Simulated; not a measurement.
Entries from a set of simulations; values are calculated unless marked as measured.

## Trilayer T-CdI2: surface electronic structure

The cell holds 9 atoms: 6 I and 3 Cd. Its edges and angles: a = 4.244 Å, b = 4.244 Å, c = 32.137 Å, α = 90.0°, β = 90.0°, γ = 120.0°. It derives from CdI2. How the cell was made: sheets cut from a layered crystal; 3 sheets; fields of 0 to 0.4 V/Å follow.; then relaxed. Regions: L1, 1 atom (1 I); L2, 1 atom (1 Cd); L3, 1 atom (1 I); mid, 1 atom (1 Cd); rest, 5 atoms (4 I and 1 Cd). Vacuum lies along c.

| Property | Result |
| --- | --- |
| method | DFT, PBEsol, plane-wave PAW, default files, scalar-relativistic |
| program | unnamed code |
| settings of one run | cutoff 420 eV, 6×6×1 k-mesh, Fermi-Dirac occupations, smearing width 0.02 eV, photon energies (21.2, 40.8, 1486.7, 2150, 8047.8) eV, gaussian fwhm 0.45 eV, lorentzian fwhm at zero 0.2 eV, lorentzian slope 0.05 eV per eV, sample temperature 20 K, light linear, analyser angle 54.7 deg from the beam (unpolarised) or the polarisation (linear), emission gaussian fwhm 0.8 eV, emission angle 30 deg from the normal, DOS method Gaussian, spectral half width 0.08 eV, supercell matrix ([1, 0, 0], [0, 1, 0], [0, 0, 1]), primitive lattice ([4.244, 0.0, 0.0], [-2.122, 3.675412, 0.0], [0.0, 0.0, 32.136526]) Å, paw, PAW set soft 2 |
| cost | 7 runs, 20 min in all on 4 threads of Arm Neoverse N1, shared host (the runs of this entry) |
| notes | Spin–orbit coupling is left out, which matters for the heavy atoms here. The affinity uses the Kohn–Sham gap, which is too small, so the true affinity is lower and the true ionisation potential usually higher. |
| ionisation potential | 6.21 eV |
| electron affinity (Kohn–Sham) | 3.89 eV |
| Cd 4d centre of the filled part above −10 eV, from the plotted curve, middle | -7.31 eV |

The valence top of trilayer T-CdI2 lies 6.21 eV below the vacuum and the lowest empty level 3.89 eV. The gap on the path is indirect, from a point between K and Γ to a point between Γ and M.

[Hosts, paths, dates, database ids (printed as entryN), source tags and the programs' standing remarks are cut or masked in the printed files.]

[Maps of the electrostatic potential energy from the program leave out the sawtooth potential of an applied field or a dipole correction, so their vacuum need not be flat; work functions include it.]
